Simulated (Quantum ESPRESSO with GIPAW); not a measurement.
# Mg5Zn3O8: how Mg in place of Zn splits the 17O line

One ordered cell of 16 atoms, built on the structure of ZnO, with part of the sites taken by another element. Each O has 4 neighbours, n of them Mg and the rest Zn. The table gives each site's shielding less the mean over all O atoms of the cell; the macroscopic shape term cancels in that difference. The pure end compounds are not shown. GIPAW with PBEsol and plane-wave PAW files from pslibrary 1.0.0 recipes (Zn dn, O n, Mg spnl), cutoffs 65 and 390 Ry, a 4×4×5 mesh in every shielding run (Quantum ESPRESSO with GIPAW, a patched development version), without spin-orbit coupling. Atoms and cell are relaxed in pw.x beforehand, with a coarser mesh. The cell was built from an entry of the Crystallography Open Database, taken as a prototype, and need not be a stable phase.

The cell as used in the shielding run:

```xyz
16
Lattice="6.5292 0.0000 0.0000 -3.2646 5.6544 0.0000 0.0000 0.0000 5.1017" Properties=species:S:1:pos:R:3 pbc="T T T"
Zn    1.6403    0.9378   -0.0137
Zn    0.0000    3.7789   -0.0137
Zn    4.8888    0.9378   -0.0137
O     0.0000    1.8848    4.4972
O    -1.6392    4.7080    4.5011
O     3.2646    1.8928    4.5011
O     1.6392    4.7080    4.5011
O     1.6331    0.9419    1.9655
O     0.0000    3.7705    1.9655
O     4.8960    0.9419    1.9655
O     3.2646    3.7696    1.9690
Mg    3.2646    3.7696   -0.0061
Mg    0.0000    1.8848    2.5063
Mg   -1.6281    4.7144    2.5167
Mg    3.2646    1.8800    2.5167
Mg    1.6281    4.7144    2.5167
```

```tsv
atom	like atoms	mean bond (Å)	n	σ_iso − mean, O (ppm)
4	1	1.986	1	10.6
5	3	1.975	2	?
8	3	1.966	3	-5.9
11	1	1.969	4	-12.8
```

**Task.** Fit σ_iso − mean, O against x, the number n of Mg neighbours; judge whether a straight line is enough, and predict the withheld row (x = 2).

1. The 3 known rows give Σx = 8, Σy = -8.1, Σx² = 26 and Σxy = -58.3.

2. Slope b = (nΣxy − ΣxΣy)/(nΣx² − (Σx)²) = -7.8643 and intercept a = (Σy − bΣx)/n = 18.2714 ppm.

3. Residuals y − a − bx, in the order of the table: +0.2, -0.6, +0.4 ppm; r.m.s. 0.42 ppm, R² = 0.998. The line accounts for 100 % of the variance, with no residual over a tenth of the range, so it is enough for an estimate.

4. At x = 2, inside the fitted range, the line gives 2.5 ppm.

5. The run gives 6.7 ppm. The line misses by -4.2 ppm; that is 10.0 times the r.m.s. of the fit.

On the line each Mg in place of Zn lowers the shielding by 7.9 ppm within this cell. As a check without any fit, the differences weighted by the numbers of like atoms sum to zero, which fixes the withheld value up to rounding.

Wall times in the study that this comes from, which may hold more runs than are used here (PBEsol, Mg5Zn3O8, 16 atoms, cutoff 65 Ry), all on 16 MPI ranks of Arm Neoverse N1, shared host:

| program | run | k-mesh | wall time |
| --- | --- | --- | --- |
| Quantum ESPRESSO's pw.x | cell relaxation | 2×2×3 | 4 min |
| Quantum ESPRESSO's pw.x | SCF | 4×4×5 | 2.9 min |
| Quantum ESPRESSO's gipaw.x | NMR shieldings | 4×4×5 | 28 min |

Each time is that of one step. Some steps read the files of earlier runs, which need not all be listed here.

[Logs are printed without paths, hosts, clocks, repeated set-up lines and the standing remarks that a program may print on its own settings, such as how far it seeks lower states.]

[Hosts, paths, dates, database ids (printed as entryN), source tags and the programs' standing remarks are cut or masked in the printed files.]

[This study's Quantum ESPRESSO runs used a patched development version (8.0dev).]
